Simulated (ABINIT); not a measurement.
Related calculations, starting from CdS (Hawleyite).

The structure is cubic, space group F-43m (No. 216). Conventional cell: a = 5.833 Å, b = 5.833 Å, c = 5.833 Å, α = 90.00°, β = 90.00°, γ = 90.00°. Nearest to Cd lie 4 S at 2.53 Å. Nearest to S lie 4 Cd at 2.53 Å. Farther neighbours and most contacts between anions are not listed.

```
Cd S
1.0
     0.00000    2.91650    2.91650
     2.91650    0.00000    2.91650
     2.91650    2.91650    0.00000
Cd S
1 1
Direct
  0.00000 0.00000 0.00000
  0.25000 0.25000 0.25000
```

The cell and positions come from the Crystallography Open Database and are kept as given unless a step says otherwise.

One G0W0 run on PBE (4×4×4 mesh, 285 bands, screening to 244.9 eV, Godby-Needs plasmon pole) corrected all points of the mesh. The rows give the highest filled level at some of them and its correction, each set counted from its own valence top. Program: ABINIT 10.8.3.

```csv
k point,PBE level (eV),correction (eV)
"(-0.250, 0.500, 0.250)",-2.183,-0.151
"(0.500, 0.500, 0.000)",-1.875,-0.127
"(0.500, 0.250, 0.000)",-1.343,-0.090
"(0.250, 0.250, 0.000)",-1.018,-0.063
"(0.250, 0.000, 0.000)",-0.3957,-0.025
Γ,0,0.000
```

**Question.** Fit the values against the PBE level by a straight line and predict the withheld point, (-0.250, 0.250, 0.000) (PBE level = -0.7677). How good is the prediction?

Least squares: the means are x = -1.136 and y = -0.076 eV; Σ(x − x̄)(y − ȳ) = 0.245 and Σ(x − x̄)² = 3.539, so the slope is 0.06923.

correction: 0.003 +0.0692 x eV, with an r.m.s. residual of 0.003 eV. It predicts -0.051 eV; the run gave -0.051 eV, a miss of +0.000 eV, 0 % of the range of the series. The prediction is good.

A rigid shift has slope zero. Here the highest filled band is stretched by 6.9 %, and over these points the correction spans 0.15 eV.

Limits: not at the basis limit; no spin-orbit coupling; coarse k mesh.

Measured cost of this study's runs, whether or not they are used above (ABINIT, PBE, CdS, 2 atoms, cutoff 47 Ha), all on 8 MPI ranks of Arm Neoverse V2, shared host:

| run | k-mesh | bands | screening cutoff | frequencies | wall time |
| --- | --- | --- | --- | --- | --- |
| SCF | 6×6×6 | – | – | – | 11 s |
| states at fixed density | 4×4×4 | 293 | – | – | 1.9 min |
| screening | 4×4×4 | 285 | 9 Ha | plasmon pole | 1.8 min |
| G0W0 self-energy | 4×4×4 | 285 | 9 Ha | plasmon pole | 12 min |

Each time is that of one step. Some steps read the files of earlier runs, which need not all be listed here.

[Paths, hosts, dates, memory and timing lines, banners, echoed tables and standing remarks are left out of the program output.]

[Logs are printed without paths, hosts, clocks, repeated set-up lines and the standing remarks that a program may print on its own settings, such as how far it seeks lower states.]

[Runs of the session that timed out or met a known fault of the program may be left out.]

[Hosts, paths, dates, database ids (printed as entryN), source tags and the programs' standing remarks are cut or masked in the printed files.]

[G0W0 gaps are taken among the corrected bands and points alone; a level outside them can change the order at an edge.]

[Where the unnamed code stands beside ABINIT at settings called matched, ABINIT's density can come from a denser mesh and the files from another edition; pairs whose starting gaps differed by over 0.03 eV were left out, so agreement reads better than it is.]
